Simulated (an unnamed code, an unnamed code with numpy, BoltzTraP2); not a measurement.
# TlCl: band edges, effective masses and transport, part 3 of 4

How do electrons and holes move in TlCl? Find the band edges, their curvature and the transport coefficients against doping.

unnamed code; DFT LDA, scalar-relativistic, plane waves, PAW.

So far. Step 6 (Bands over the whole zone): On this path the gap is direct, 1.92 eV, with the valence top between T and Y and the conduction bottom between T and Y. Step 9 (Effective masses): The refined gap is 1.922 eV, 152 meV under the value on the ground-state mesh, which misses an extremum. Spin–orbit coupling is left out, and with these heavy atoms it can move the edges and change the masses.

### 10. Transport from the interpolated bands

The bands are interpolated by star functions and summed on a fine mesh. With rigid bands and one relaxation time τ, the Seebeck coefficient is free of τ and the conductivities scale with it.

This step: DFT LDA, scalar-relativistic, plane waves, PAW (unnamed code with numpy post-processing).

Numbers from this step:

```
hole density-of-states mass at 300 K     : 1.01 m_e, all valleys
electron density-of-states mass at 300 K : 0.78 m_e, all valleys; rough where light
gap used                                 : 1.922 eV
```

Rigid bands, constant relaxation time; rows that the mesh does not resolve are left out. Transport, by row, the first 40 of 48 rows:

| T (K) | doping (cm^-3, + holes) | mu - E_VBM (eV) | S x (uV/K) | S y (uV/K) | S z (uV/K) | sigma/tau x (1/(Ω m s)) | sigma/tau y (1/(Ω m s)) | sigma/tau z (1/(Ω m s)) | kappa_e/tau x (W/(m K s)) | kappa_e/tau y (W/(m K s)) | kappa_e/tau z (W/(m K s)) | S² sigma/tau x (W/(m K² s)) | S² sigma/tau y (W/(m K² s)) | S² sigma/tau z (W/(m K² s)) | R_H, B along z (cm³/C) | Lorenz number (1e-8 V²/K²) | conductivity mass (m_e) | minority/majority carriers | mean S with tau ~ 1/DOS (uV/K) |
| --- | --- | --- | --- | --- | --- | --- | --- | --- | --- | --- | --- | --- | --- | --- | --- | --- | --- | --- | --- |
| 300 | -1.00e21 | 2.365 | -25.3 | -25 | -23.3 | 7.16e19 | 6.56e19 | 8.30e19 | 5.22e14 | 4.74e14 | 6.21e14 | 4.56e10 | 4.10e10 | 4.52e10 | -0.00609 | 2.45 | 0.384 | 4.80e-42 | -3.6 |
| 300 | -3.00e20 | 2.141 | -48.6 | -48.5 | -44 | 2.53e19 | 2.33e19 | 3.40e19 | 1.77e14 | 1.63e14 | 2.35e14 | 5.97e10 | 5.48e10 | 6.58e10 | -0.0208 | 2.32 | 0.307 | 9.20e-38 | -23.8 |
| 300 | -1.00e20 | 2.027 | -91.9 | -91.9 | -85.3 | 8.98e18 | 8.29e18 | 1.31e19 | 5.90e13 | 5.45e13 | 8.55e13 | 7.59e10 | 7.00e10 | 9.51e10 | -0.0624 | 2.18 | 0.278 | 2.20e-35 | -54.3 |
| 300 | -3.00e19 | 1.958 | -164.4 | -163.6 | -150.5 | 2.76e18 | 2.56e18 | 4.41e18 | 1.72e13 | 1.60e13 | 2.70e13 | 7.46e10 | 6.84e10 | 9.99e10 | -0.208 | 2.06 | 0.261 | 1.10e-33 | -101 |
| 300 | -1.00e19 | 1.916 | -244 | -242.5 | -225.5 | 9.23e17 | 8.60e17 | 1.57e18 | 5.75e12 | 5.36e12 | 9.45e12 | 5.49e10 | 5.06e10 | 8.00e10 | -0.625 | 2.04 | 0.252 | 1.70e-32 | -160 |
| 300 | -3.00e18 | 1.879 | -340 | -338.2 | -319.4 | 2.77e17 | 2.59e17 | 4.89e17 | 1.74e12 | 1.63e12 | 2.90e12 | 3.20e10 | 2.96e10 | 4.99e10 | -2.08 | 2.04 | 0.248 | 2.30e-31 | -246.8 |
| 300 | -1.00e18 | 1.849 | -432 | -430.2 | -410.8 | 9.23e16 | 8.64e16 | 1.65e17 | 5.83e11 | 5.45e11 | 9.75e11 | 1.72e10 | 1.60e10 | 2.78e10 | -6.25 | 2.04 | 0.246 | 2.20e-30 | -336 |
| 300 | -1.00e17 | 1.789 | -629.2 | -627.3 | -607.7 | 9.23e15 | 8.64e15 | 1.66e16 | 5.84e10 | 5.46e10 | 9.79e10 | 3.65e9 | 3.40e9 | 6.12e9 | -62.5 | 2.04 | 0.245 | 2.20e-28 | -531.9 |
| 300 | 1.00e17 | 0.1431 | 641.3 | 633 | 633.2 | 5.01e15 | 3.70e15 | 1.48e16 | 2.96e10 | 1.99e10 | 7.95e10 | 2.06e9 | 1.48e9 | 5.93e9 | 62.5 | 1.83 | 0.36 | 2.20e-28 | 580.4 |
| 300 | 1.00e18 | 0.0829 | 443.6 | 435.2 | 435.4 | 5.01e16 | 3.69e16 | 1.48e17 | 2.96e11 | 1.99e11 | 7.96e11 | 9.85e9 | 6.99e9 | 2.80e10 | 6.25 | 1.83 | 0.36 | 2.20e-30 | 382.9 |
| 300 | 3.00e18 | 0.0532 | 350.3 | 341.8 | 342 | 1.50e17 | 1.10e17 | 4.42e17 | 8.93e11 | 6.00e11 | 2.40e12 | 1.84e10 | 1.29e10 | 5.17e10 | 2.08 | 1.85 | 0.361 | 2.30e-31 | 290.3 |
| 300 | 1.00e19 | 0.0176 | 251.4 | 242.5 | 242.6 | 4.98e17 | 3.64e17 | 1.46e18 | 3.03e12 | 2.02e12 | 8.07e12 | 3.15e10 | 2.14e10 | 8.57e10 | 0.625 | 1.89 | 0.365 | 1.80e-32 | 193 |
| 300 | 3.00e19 | -0.0229 | 169.1 | 159.3 | 159.1 | 1.48e18 | 1.06e18 | 4.23e18 | 9.40e12 | 6.17e12 | 2.47e13 | 4.24e10 | 2.68e10 | 1.07e11 | 0.208 | 1.98 | 0.375 | 1.20e-33 | 113.8 |
| 300 | 1.00e20 | -0.0901 | 98.8 | 87.1 | 86.9 | 4.81e18 | 3.18e18 | 1.27e19 | 3.35e13 | 2.07e13 | 8.31e13 | 4.70e10 | 2.41e10 | 9.61e10 | 0.062 | 2.21 | 0.408 | 2.70e-35 | 46.1 |
| 300 | 3.00e20 | -0.1873 | 68.3 | 54 | 54.1 | 1.35e19 | 7.63e18 | 3.04e19 | 1.04e14 | 5.52e13 | 2.26e14 | 6.29e10 | 2.22e10 | 8.91e10 | 0.0202 | 2.49 | 0.492 | 2.10e-37 | -1.4 |
| 300 | 1.00e21 | -0.316 | 56.1 | 32.1 | 49.4 | 3.96e19 | 1.66e19 | 7.20e19 | 2.92e14 | 1.15e14 | 5.48e14 | 1.25e11 | 1.71e10 | 1.76e11 | 0.00518 | 2.48 | 0.659 | 4.40e-40 | -1 |
| 600 | -1.00e21 | 2.356 | -50.3 | -48.8 | -46.9 | 7.06e19 | 6.44e19 | 8.32e19 | 9.94e14 | 8.98e14 | 1.22e15 | 1.79e11 | 1.53e11 | 1.83e11 | -0.00606 | 2.38 | 0.388 | 9.70e-22 | -11.9 |
| 600 | -3.00e20 | 2.129 | -93.7 | -93.2 | -85.3 | 2.47e19 | 2.27e19 | 3.26e19 | 3.23e14 | 2.96e14 | 4.17e14 | 2.16e11 | 1.97e11 | 2.37e11 | -0.0208 | 2.16 | 0.317 | 2.60e-19 | -49.3 |
| 600 | -1.00e20 | 2.005 | -159.1 | -158.7 | -148.5 | 8.70e18 | 8.02e18 | 1.23e19 | 1.06e14 | 9.72e13 | 1.45e14 | 2.20e11 | 2.02e11 | 2.72e11 | -0.0625 | 2 | 0.291 | 8.60e-18 | -103.6 |
| 600 | -3.00e19 | 1.915 | -248.9 | -248.3 | -235.2 | 2.66e18 | 2.46e18 | 3.96e18 | 3.11e13 | 2.88e13 | 4.45e13 | 1.65e11 | 1.52e11 | 2.19e11 | -0.208 | 1.91 | 0.279 | 1.60e-16 | -179.5 |
| 600 | -1.00e19 | 1.85 | -338.6 | -337.9 | -323.3 | 8.93e17 | 8.27e17 | 1.36e18 | 1.03e13 | 9.57e12 | 1.50e13 | 1.02e11 | 9.44e10 | 1.42e11 | -0.625 | 1.89 | 0.275 | 1.70e-15 | -262 |
| 600 | -3.00e18 | 1.784 | -440.5 | -439.6 | -424.4 | 2.68e17 | 2.49e17 | 4.12e17 | 3.10e12 | 2.87e12 | 4.54e12 | 5.21e10 | 4.81e10 | 7.43e10 | -2.08 | 1.88 | 0.273 | 2.00e-14 | -360.7 |
| 600 | -1.00e18 | 1.727 | -534.6 | -533.7 | -518.3 | 8.96e16 | 8.30e16 | 1.38e17 | 1.03e12 | 9.57e11 | 1.52e12 | 2.56e10 | 2.36e10 | 3.70e10 | -6.25 | 1.88 | 0.272 | 1.90e-13 | -453.8 |
| 600 | -1.00e17 | 1.607 | -732.8 | -731.9 | -716.4 | 8.96e15 | 8.30e15 | 1.38e16 | 1.03e11 | 9.57e10 | 1.52e11 | 4.81e9 | 4.45e9 | 7.09e9 | -62.5 | 1.88 | 0.272 | 1.90e-11 | -651.5 |
| 600 | 1.00e17 | 0.3302 | 757.6 | 733.8 | 736.3 | 4.75e15 | 3.12e15 | 1.25e16 | 6.77e10 | 3.46e10 | 1.49e11 | 2.72e9 | 1.68e9 | 6.79e9 | 62.4 | 2.05 | 0.415 | 1.90e-11 | 668.3 |
| 600 | 1.00e18 | 0.2108 | 559.4 | 535.6 | 538.1 | 4.74e16 | 3.11e16 | 1.25e17 | 6.77e11 | 3.46e11 | 1.49e12 | 1.48e10 | 8.93e9 | 3.62e10 | 6.24 | 2.06 | 0.415 | 1.90e-13 | 470.2 |
| 600 | 3.00e18 | 0.1533 | 465.4 | 441.5 | 444 | 1.42e17 | 9.31e16 | 3.74e17 | 2.03e12 | 1.04e12 | 4.48e12 | 3.08e10 | 1.81e10 | 7.38e10 | 2.08 | 2.06 | 0.416 | 2.00e-14 | 376 |
| 600 | 1.00e19 | 0.0885 | 363.9 | 339.7 | 342.3 | 4.73e17 | 3.08e17 | 1.24e18 | 6.81e12 | 3.46e12 | 1.50e13 | 6.26e10 | 3.55e10 | 1.45e11 | 0.624 | 2.08 | 0.419 | 1.80e-15 | 274.2 |
| 600 | 3.00e19 | 0.0247 | 275.5 | 250.3 | 253.4 | 1.41e18 | 8.99e17 | 3.62e18 | 2.06e13 | 1.03e13 | 4.50e13 | 1.07e11 | 5.63e10 | 2.32e11 | 0.207 | 2.14 | 0.428 | 1.70e-16 | 184.4 |
| 600 | 1.00e20 | -0.0591 | 191.5 | 163.7 | 168.2 | 4.58e18 | 2.75e18 | 1.11e19 | 6.99e13 | 3.36e13 | 1.50e14 | 1.68e11 | 7.38e10 | 3.15e11 | 0.0618 | 2.29 | 0.458 | 1.00e-17 | 94.6 |
| 600 | 3.00e20 | -0.1593 | 139 | 106.7 | 116.6 | 1.29e19 | 6.81e18 | 2.80e19 | 2.02e14 | 8.85e13 | 4.15e14 | 2.50e11 | 7.75e10 | 3.80e11 | 0.0199 | 2.46 | 0.531 | 4.80e-19 | 28.7 |
| 600 | 1.00e21 | -0.2974 | 99.7 | 65 | 88.1 | 3.86e19 | 1.53e19 | 7.09e19 | 5.37e14 | 2.03e14 | 1.00e15 | 3.83e11 | 6.46e10 | 5.50e11 | 0.00512 | 2.33 | 0.678 | 1.00e-20 | 5.7 |
| 900 | -1.00e21 | 2.341 | -74.2 | -73.1 | -71 | 6.90e19 | 6.27e19 | 8.22e19 | 1.39e15 | 1.29e15 | 1.74e15 | 3.80e11 | 3.35e11 | 4.15e11 | -0.00601 | 2.29 | 0.395 | 9.40e-15 | -23.9 |
| 900 | -3.00e20 | 2.107 | -132.4 | -131.6 | -122.5 | 2.38e19 | 2.19e19 | 3.09e19 | 4.46e14 | 4.08e14 | 5.71e14 | 4.18e11 | 3.79e11 | 4.64e11 | -0.0208 | 2.07 | 0.331 | 6.40e-13 | -74.9 |
| 900 | -1.00e20 | 1.968 | -207.8 | -207.1 | -195.8 | 8.35e18 | 7.69e18 | 1.14e19 | 1.47e14 | 1.35e14 | 1.94e14 | 3.61e11 | 3.30e11 | 4.38e11 | -0.0626 | 1.93 | 0.308 | 1.20e-11 | -143.2 |
| 900 | -3.00e19 | 1.853 | -303.4 | -302.7 | -289.8 | 2.55e18 | 2.35e18 | 3.60e18 | 4.39e13 | 4.03e13 | 5.90e13 | 2.35e11 | 2.16e11 | 3.02e11 | -0.209 | 1.87 | 0.298 | 1.70e-10 | -232.1 |
| 900 | -1.00e19 | 1.762 | -395.5 | -394.7 | -381.2 | 8.55e17 | 7.89e17 | 1.22e18 | 1.46e13 | 1.34e13 | 1.98e13 | 1.34e11 | 1.23e11 | 1.77e11 | -0.626 | 1.85 | 0.295 | 1.70e-9 | -321.2 |
| 900 | -3.00e18 | 1.666 | -498.4 | -497.5 | -483.8 | 2.57e17 | 2.37e17 | 3.68e17 | 4.37e12 | 4.02e12 | 5.94e12 | 6.38e10 | 5.87e10 | 8.61e10 | -2.09 | 1.85 | 0.294 | 1.90e-8 | -422.9 |
| 900 | -1.00e18 | 1.58 | -592.8 | -591.9 | -578.1 | 8.57e16 | 7.91e16 | 1.23e17 | 1.46e12 | 1.34e12 | 1.98e12 | 3.01e10 | 2.77e10 | 4.11e10 | -6.26 | 1.85 | 0.294 | 1.70e-7 | -516.9 |
| 900 | -1.00e17 | 1.401 | -791 | -790.2 | -776.3 | 8.58e15 | 7.92e15 | 1.23e16 | 1.46e11 | 1.34e11 | 1.99e11 | 5.37e9 | 4.94e9 | 7.41e9 | -62.6 | 1.85 | 0.294 | 1.70e-5 | -715 |

Mean of the diagonal. The Seebeck coefficient by p-type doping:

| p-type doping (cm^-3) | 300 K (μV/K) | 600 K (μV/K) | 900 K (μV/K) |
| --- | --- | --- | --- |
| 1.0e17 | 636 | 742 | 824 |
| 1.0e18 | 438 | 544 | 625 |
| 3.0e18 | 345 | 450 | 531 |
| 1.0e19 | 246 | 349 | 429 |
| 3.0e19 | 162 | 260 | 338 |
| 1.0e20 | 90.9 | 174 | 245 |
| 3.0e20 | 58.8 | 121 | 176 |
| 1.0e21 | 45.9 | 84.3 | 119 |

Table of density of states by energy, zero at the valence-band maximum; read off at these points:

energy (eV), density of states (states/eV/cell) and a bar:
```
    -1.50       1.95 ############
    -1.40       1.93 ############
    -1.30       2.46 ###############
    -1.20       2.74 #################
    -1.10       3.96 #########################
    -1.00       3.67 #######################
    -0.90       4.09 ##########################
    -0.82       4.77 ##############################
    -0.80       4.61 #############################
    -0.70       4.04 #########################
    -0.60       2.39 ###############
    -0.50       1.51 #########
    -0.40       1.31 ########
    -0.30       0.89 ######
    -0.20       0.34 ##
    -0.10       0.16 #
     0.00       0.05 
     0.10       0.00 
     0.20       0.00 
     0.30       0.00 
     0.40       0.00 
     0.50       0.00 
     0.60       0.00 
     0.70       0.00 
     0.80       0.00 
     0.90       0.00 
     1.00       0.00 
     1.10       0.00 
     1.20       0.00 
     1.30       0.00 
     1.40       0.00 
     1.50       0.00 
     1.60       0.00 
     1.70       0.00 
     1.80       0.00 
     1.90       0.00 
     2.00       0.12 #
     2.10       0.20 #
     2.20       0.29 ##
     2.30       0.35 ##
     2.40       0.53 ###
     2.50       0.67 ####
     2.60       0.74 #####
     2.70       0.88 ######
     2.80       1.14 #######
     2.90       1.31 ########
     3.00       1.65 ##########
     3.10       1.92 ############
     3.20       2.33 ###############
     3.30       2.76 #################
     3.40       3.04 ###################
```

Settings: bands on 14×14×12 points, 2392 star functions (5 a point), sums on 88×88×72; no shift of the gap.

The thermal density-of-states mass of electrons, 0.78 mₑ, differs from 0.41 mₑ from the curvature and the valley count: further valleys within a few kT add their states.

### 11. The same bands in BoltzTraP2

A public code on the same bands checks the own sums.

This step: DFT LDA, scalar-relativistic, plane waves, PAW; rigid bands, constant relaxation time (BoltzTraP2 26.3.1).

Command:

```sh
btp2 -vv -n 2 interpolate -m 5 -e -0.2 -E 0.2 boltztrap.boltztrap
btp2 -vv -n 2 integrate interpolation.bt2 300:1000:300
```

Numbers of over 12 decimals in the logs are rounded to 6 here.

Log:

```text
[... loader messages cut ...]
INFO    │ successfully loaded a VASP calculation
INFO    │ Fermi energy: 0.240990
INFO    │ Number of independent second-order linear response tensors: 3
INFO    │ Nvalence (before BANDANA) = 40.0
INFO    │ BANDANA output
INFO    │ 12 -0.019840 0.041592 True
INFO    │ 13 -0.011697 0.067712 True
INFO    │ 14 0.068965 0.137170 True
INFO    │ 15 0.068965 0.137170 True
INFO    │ 16 0.091747 0.141042 True
INFO    │ 17 0.091747 0.141057 True
INFO    │ 18 0.127891 0.195324 True
INFO    │ 19 0.141652 0.204763 True
INFO    │ 20 0.277217 0.380196 True
INFO    │ 21 0.291813 0.406996 True
INFO    │ 22 0.328912 0.436704 True
INFO    │ 23 0.345255 0.448529 True
INFO    │ 24 0.405627 0.479664 True
INFO    │ 25 0.416610 0.494043 True
INFO    │ Nvalence (after BANDANA chops off low and high lying bands) = 16.0
INFO    │ there are 399 irreducible k points in the input
INFO    │ 1995 irreducible k points have been requested
INFO    │ 8 unique rotations
INFO    │ 15960 total k points in the sphere
INFO    │ 2255 irreducible k points have been generated
INFO    │ the interpolation took 0.321 s
INFO    │ about to save the results to <dir>
INFO    │ saving the results took 0.129 s
INFO    │ successfully loaded a BT2 calculation
INFO    │ Fermi energy: 0.240990
INFO    │ sucessfully loaded interpolation.bt2
INFO    │ rebuilding the bands took 0.536 s
INFO    │ computing the DOS took 0.278 s
INFO    │ smoothing the DOS took 0.000603 s
INFO    │ Temperatures: [300. 600. 900.]
INFO    │ Fermi level from DFT: 0.240990
INFO    │ Refined Fermi level: 0.241237
INFO    │ Intrinsic chemical potential for each T: [0.2412368 0.2412368 0.2412368]
INFO    │ Chemical potentials: [0.00647813 0.00695287 0.00742761 0.00790234 0.00837708 0.00885182
INFO    │  ...
INFO    │ computing the FD moments took 0.306 s
INFO    │ trace output file: interpolation.trace
INFO    │ conductivity/seebeck output file: interpolation.condtens
INFO    │ Hall coefficient output file: interpolation.halltens
INFO    │ JSON output file: interpolation.btj
```

Wall time 4.7 s (2 threads of Intel Xeon Platinum 8559C (Emerald Rapids), shared host); peak memory 0.82 GiB.

(Part 3 of 4 ends here.)

[Launcher and loader lines and one remark on files are left out of these logs.]

[Logs are printed without paths, hosts, clocks, repeated set-up lines and the standing remarks that a program may print on its own settings, such as how far it seeks lower states.]

[Hosts, paths, dates, database ids (printed as entryN), source tags and the programs' standing remarks are cut or masked in the printed files.]
